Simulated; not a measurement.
# Charge state −1 of Cu_Al in AlN (P6_3mc), part 2 of 2

Aim: the structure, spin and electronic states of Cu_Al in AlN (P6_3mc) with charge −1. The model is a cell of 72 host atoms with 1 Al taken out and 1 Cu put in.

Plane-wave PAW DFT, r2SCAN; relaxation and single points of a defect supercell at fixed charge in a uniform background.

So far: Set-up; Geometry, r2SCAN.

### 2. Geometry, r2SCAN (continued)

Level of this step: plane-wave PAW DFT, r2SCAN; relaxation of all atoms of a defect supercell at fixed charge in a uniform background; PAW set soft_1.

Relaxation path:

```tsv
step	energy less that of the first step (eV)	largest force component (eV/Å)
1	0.0000	2.6870
2	-1.6945	1.5058
3	-2.1131	3.0093
4	-2.4032	0.2470
5	-2.4093	0.1431
6	-2.4126	0.0119
7	-2.4126	0.0124
```

The atoms that moved most (Å, from the sites as typed, ahead of the random displacement, the mean shift of all atoms taken out):

```tsv
atom	dx	dy	dz	length
N43	0.002	0.125	-0.025	0.127
N11	-0.107	-0.063	-0.025	0.126
N35	0.101	-0.059	-0.028	0.120
N40	-0.001	0.000	0.091	0.091
Cu34	-0.006	0.005	0.024	0.025
Al9	-0.002	-0.003	0.023	0.023
Al41	0.002	0.004	0.022	0.022
Al33	0.003	-0.002	0.022	0.022
```

The largest force component ends at 0.0124 eV/Å, within the tolerance of 0.02 eV/Å. The energy fell by 2.41 eV, counted from the randomly displaced start.

Neighbours of Cu34 at the end:

```tsv
atom	distance (Å)
N40	1.967
N43	2.018
N11	2.018
N35	2.022
Al45	3.040
Al13	3.042
Al37	3.045
Al41	3.069
Al9	3.069
Al33	3.076
Al42	3.092
Al10	3.094
Al66	3.100
Al2	3.102
N36	3.103
Al58	3.104
```

### 3. Single point

The relaxed structure is kept and the sampling changed to a 2×2×2 shifted mesh. This run also reports how far each state near the gap is spread, and the spin density at the nuclei.

The sampling is now a 2×2×2 shifted mesh.

The input, qm1_M1.point/input.yaml:

```yaml
crystal:
  checkpoint: "../qm1_M1.relax.run"
  host: checkpoint
total_charge: -1
basis:
  ecutwfc: 500
  xc_grid: 2
hamiltonian:
  xc: r2scan
  pseudopotentials: { kind: paw, paw: { folder: soft_1 } }
kpoints:
  mp_grid: { grid: [2, 2, 2], shift: [0.5, 0.5, 0.5] }
magnetization:
  spin_polarized: true
  initial_magnetization: 1
  spin_locking: { lock_magnetization: hard }
scf:
  occupations: { method: fermi_dirac, width: 0.01 }
  max_iter: 60
output:
  forces: true
  eigenvalues: true
  charged_corrections:
    epsilon: [4.49, 4.49, 4.72]
    static_epsilon: [8.15, 8.15, 9.65]
    defect_position: [0.444444, 0.555556, 0.499602]
  eigenstates: { localisation: true }
  populations: true
  efg: {}
checkpoint:
  read: "../qm1_M1.relax.run"
  write: "../qm1_M1.point.run"
  compress: false
  write_wavefunctions: false
  write_every: 100000
```

Command:

```
dft run input.yaml --threads 4 --pin off --max-ram 15073MiB --backend cpu --events-out ev --progress --plain --runs-dir out
```

Numbers of over 12 decimals in the logs are rounded to 6 here.

What it wrote:

```text
[...]
crystal.checkpoint: the structure is that of <dir>, a `relax` run, at its step 7: its result, under r2scan at a charge of -1 e; 72 atoms read, 1 with a starting moment; crystal.structure_sha256 for this input is
[...]
Crystal: 72 atoms, lattice volume = 748.907 Å³
Basis set: ecut = 500 eV, 18913 PW (Γ), exchange–correlation on 144×144×150 points (8 copies of the dense FFT grid, shifted against one another)
Bands: 225, of which v1, the nominal top of the filled ones, is band 153 counted from 1 (152 counted from 0)
Symmetry: 1 space group operations
[...]
k-points: 4 of 8 (time reversal used)
[...]
Stability of the state it starts from, as read at its close in the collinear treatment: not read, because the mixer in use, unlike msr1, does not test its closes by its own steps (another_mixer); its run was given moments
Starting moments: Σ|m| = 1 μB on 1 of 72 sites; this step starts from the density that it was given
[...]
SCF iter  10: F=-39501.761145 eV  HF=-39501.761145 eV  |F-HF|=6.89e-8  |Δ(HF+E_count)|=   6.52e-8  Δρ=2.45e-6 (↑1.61e-6 ↓2.45e-6)  dr2=3.45e-8  dr2_τ=2.56e-10  dr2_m=1.39e-9  M=1.000 μB ∫|m|=1.128 μB  ethr=1.58e-11  ⟨swp⟩=3.0  Hψ=4272  notcnv=0
SCF 1 converged in 10 iterations: F = -39501.761145 eV  dr2 = 3.45e-8
[...]
this state was not tested for a lower state beside it, because the mixer in use, unlike msr1, does not test its closes by its own steps (another_mixer; see scf.mixing.algorithm and scf.lower_state_search)
SCF converged after 10 iterations
Magnetization: 1.0000 μB (153.0000 up, 152.0000 down)
Absolute magnetization: 1.1276 μB (∫|ρ↑−ρ↓|, with the PAW one-centre terms)
[...]
Per-site moments (μB) at R_I (Å): [(8.65172577665655e-6, 0.777721), (-0.000123939, 0.755445), (-0.000300104, 0.777032), [... 69 left out ...]
Free energy (F): -39501.761145 eV
[...]
Internal energy: -39501.761145 eV  (E = F + TS)
E sigma→0 (E₀):  -39501.761145 eV
Fermi energy:    8.660622 (↑ 10.344298, ↓ 8.660622) eV
[...]
--- Forces (eV/Å), atoms counted from 1 ---
  atom   1  Al     0.02447058    -0.01527796    -0.02865941
  atom   2  Al    -0.03203778     0.01271673    -0.01673236
  [... 6 atoms left out ...]
  atom   9  Al     0.02273964    -0.01536345    -0.00651966
  [... 1 atom left out ...]
  atom  11  N     -0.01787693     0.00604370    -0.02481307
  [... 1 atom left out ...]
  atom  13  Al     0.03669783    -0.01131946    -0.01929270
  [... 19 atoms left out ...]
  atom  33  Al     0.02569040    -0.01319174    -0.02553080
  atom  34  Cu     0.01076024    -0.01252286     0.01021372
  atom  35  N      0.06853034    -0.03824988     0.03722566
  [... 1 atom left out ...]
  atom  37  Al     0.02157720    -0.01194552    -0.01302178
  [... 2 atoms left out ...]
  atom  40  N     -0.02194291     0.01520371     0.04034528
  atom  41  Al     0.02355776    -0.01350478    -0.00297597
  [... 1 atom left out ...]
  atom  43  N     -0.01590426     0.00939715    -0.02376317
  [... 29 atoms left out ...]
  max |Σ_I F_I| component: 9.44e-3 eV/Å
--- PAW observables at the nuclei: V_zz in 10²¹ V/m², potentials from the cell's mean, atoms counted from 1 ---
  [... 16 lines on atoms farther from the defect left out ...]
  atom   9  Al V_zz =    -0.796298   η = 0.0805   by run symmetry: allowed
            electrostatic potential = -1230.993912 V   contact ρ = 10108.240015 e/Å³   contact ρ_s (e/Å³): all electrons +0.048151, valence +0.045616
  [... 2 lines on atoms farther from the defect left out ...]
  atom  11  N  V_zz =    +1.265835   η = 0.4034   by run symmetry: allowed
[...]
atom  13  Al V_zz =    +1.080825   η = 0.7000   by run symmetry: allowed
[...]
atom  33  Al V_zz =    -0.861959   η = 0.1373   by run symmetry: allowed
[...]
atom  34  Cu V_zz =   +25.329808   η = 0.0309   by run symmetry: allowed
[...]
atom  35  N  V_zz =    +1.210863   η = 0.4071   by run symmetry: allowed
[...]
atom  37  Al V_zz =    +1.093466   η = 0.7871   by run symmetry: allowed
[...]
atom  40  N  V_zz =    +3.390916   η = 0.0034   by run symmetry: allowed
[...]
atom  41  Al V_zz =    -0.789147   η = 0.0770   by run symmetry: allowed
[...]
atom  43  N  V_zz =    +1.269911   η = 0.4039   by run symmetry: allowed
[...]
F Makov-Payne    = n/a  (the rows are of the electrons' constant alone; dft place-levels tells what screens the charge)
[...]
--- Band table (eV; the first three rows and the last of 8) ---
[...]
[... further k-points left out ...]
--- Löwdin populations: 72 sites ---
  site symbol       q [e]    m [muB]
     0     Al      1.8743     0.0000
     1     Al      1.8907    -0.0019
  [... 6 atoms left out ...]
     8     Al      1.8958     0.0010
  [... 1 atom left out ...]
    10      N      6.1359     0.0562
  [... 1 atom left out ...]
    12     Al      1.8865    -0.0029
  [... 19 atoms left out ...]
    32     Al      1.8956     0.0010
    33     Cu     17.8092     0.5291
    34      N      6.1370     0.0529
  [... 1 atom left out ...]
    36     Al      1.8867    -0.0028
  [... 2 atoms left out ...]
    39      N      6.0392     0.2488
    40     Al      1.8957     0.0010
  [... 1 atom left out ...]
    42      N      6.1359     0.0562
  [... 29 atoms left out ...]
  spilling = 0.008373 (of n_electrons = 305.000000)
```

It took 2.6 min on 4 threads of Intel Xeon Platinum 8375C at 2.90GHz (Ice Lake), shared host; peak memory 4.8 GiB.

The column dr2 measures how far the density is from self-consistency, as an energy; F and HF (Harris–Foulkes) agree once it is small.

Under r2SCAN at a 2×2×2 shifted mesh the largest force component on this structure is 0.07 eV/Å.

States next to the filling edge at the first k-point, on the run's own zero (eigenstates.tsv). The participation number counts the atoms that a state is spread over, of 72; bands count from 0.

```tsv
spin	band	energy (eV)	occupation	participation	largest share on	share
down	146	6.610	1.00	42.0	N43	0.05
down	147	6.706	1.00	45.1	N36	0.04
down	148	7.008	1.00	3.6	Cu34	0.51
down	149	7.120	1.00	3.8	Cu34	0.50
down	150	8.206	1.00	3.1	Cu34	0.54
down	151	8.354	1.00	3.6	Cu34	0.48
down	152	8.903	0.00	2.8	Cu34	0.57
down	153	12.950	0.00	65.8	Al30	0.02
down	154	12.980	0.00	62.9	Al38	0.03
down	155	13.113	0.00	68.4	N63	0.02
down	156	13.214	0.00	62.5	Al22	0.03
up	147	6.664	1.00	41.1	Cu34	0.06
up	148	6.840	1.00	6.2	Cu34	0.38
up	149	6.923	1.00	5.7	Cu34	0.39
up	150	7.503	1.00	6.6	Cu34	0.27
up	151	7.883	1.00	3.9	Cu34	0.46
up	152	8.073	1.00	4.5	Cu34	0.40
up	153	12.946	0.00	66.0	Al30	0.02
up	154	12.975	0.00	63.3	Al38	0.03
up	155	13.102	0.00	68.7	N63	0.02
up	156	13.209	0.00	62.8	Al22	0.03
up	157	13.277	0.00	61.5	Al29	0.03
```

Under r2SCAN at the first k-point of a 2×2×2 shifted mesh, the highest filled state is spin down, spread over 4 of 72 atoms, and the lowest empty one, 0.55 eV above it, is spin down, spread over 3 of 72 atoms.

Valence electrons by atom (Löwdin), nearest atoms first, with the excess over far atoms of the same element, which can also hold differences between inequivalent host sites (the log counts sites from 0):

```tsv
atom	distance from the centre (Å)	electrons	excess
Cu34	0.02	17.809	-
N40	1.99	6.039	-0.036
N35	2.01	6.137	0.062
N11	2.01	6.136	0.061
N43	2.02	6.136	0.061
Al9	3.05	1.896	0.023
Al37	3.05	1.887	0.014
Al33	3.06	1.896	0.023
```

The largest moments in the atoms' spheres: Cu34 0.57, N40 0.14, N43 0.04, N11 0.04, N35 0.03, N39 0.01 μB.

Isotropic hyperfine couplings from the contact spin densities (Fermi contact term with core polarisation, no dipolar part), the largest:

```tsv
atom	isotope	distance from the centre (Å)	contact spin density (e/Å³)	A (MHz)
Cu34	63Cu	0.02	-0.747	-131.3
N40	14N	1.99	0.475	22.8
Al37	27Al	3.05	-0.0554	-9.6
Al45	27Al	3.06	-0.0553	-9.6
Al13	27Al	3.06	-0.0552	-9.5
Al33	27Al	3.06	0.0489	8.4
Al41	27Al	3.06	0.0483	8.3
Al9	27Al	3.05	0.0482	8.3
N11	14N	2.01	0.0872	4.2
N43	14N	2.02	0.0869	4.2
```

From the caveats of place-levels on the r2SCAN run of this state at a 2×2×2 shifted mesh, each cut to its opening words:

- charge −1 (1 μB): flagged: stability check not made

### 4. Summary of results

```
charge                                                                 : −1
total moment                                                           : 1.00 μB, locked in the input
energy gained in the first finished relaxation of this state as set up : 2.41 eV, from the randomly displaced start
largest displacement from the ideal sites                              : 0.13 Å
neighbours of Cu34                                                     : N 1.97, N 2.02, N 2.02, N 2.02, Al 3.04, Al 3.04, Al 3.04, Al 3.07, Al 3.07, Al 3.08, Al 3.09, Al 3.09, Al 3.10 Å
correction by place-levels, image charge and alignment (r2SCAN)        : 0.17 eV
move of Cu34 off its site                                              : 0.03 Å
highest filled state at the first k-point                              : spin down, spread over 4 of 72 atoms
lowest empty state at the first k-point                                : 0.55 eV above it, spin down, spread over 3 of 72 atoms
largest moment in an atom's sphere                                     : 0.57 μB on Cu34
largest contact hyperfine coupling                                     : -131 MHz (63Cu, Cu34)
```

**Reading.** At charge −1 the cell relaxes by 2.41 eV from its start (a figure that depends in part on that start) in its first finished relaxation; after the last one (r2SCAN) atoms stand up to 0.13 Å from the ideal sites; at the first k-point the highest filled state is spread over 4 of 72 atoms and the lowest empty one lies 0.55 eV above it. place-levels (r2SCAN) holds charge −1 at 1 μB, and puts (0/−1) at 1.46 eV and (−1/−2) at 2.95 eV above the valence top, with a gap of 4.88 eV. The energy fell by 2.413 eV from the randomly displaced start; against the sites as typed, N43 ends farthest off, by 0.13 Å, once the mean shift is taken out. Against a neutral run at the same places, place-levels reads the difference in charge as narrow (1.47 Å where it is widest against the cell, wide from 1.72 Å); the carrier so read can be that of either run. Keep in mind: r2SCAN makes the gap too small and tends to spread out bound carriers.

[Logs are printed without paths, hosts, clocks, repeated set-up lines and the standing remarks that a program may print on its own settings, such as how far it seeks lower states.]

[Hosts, paths, dates, database ids (printed as entryN), source tags and the programs' standing remarks are cut or masked in the printed files.]

[A defect's name tells the site on which it was built; relaxed atoms can leave that site.]

[For some hosts the program warned that the k-mesh of the response run may be too coarse for force constants and the static dielectric constant; such warnings are not shown here.]
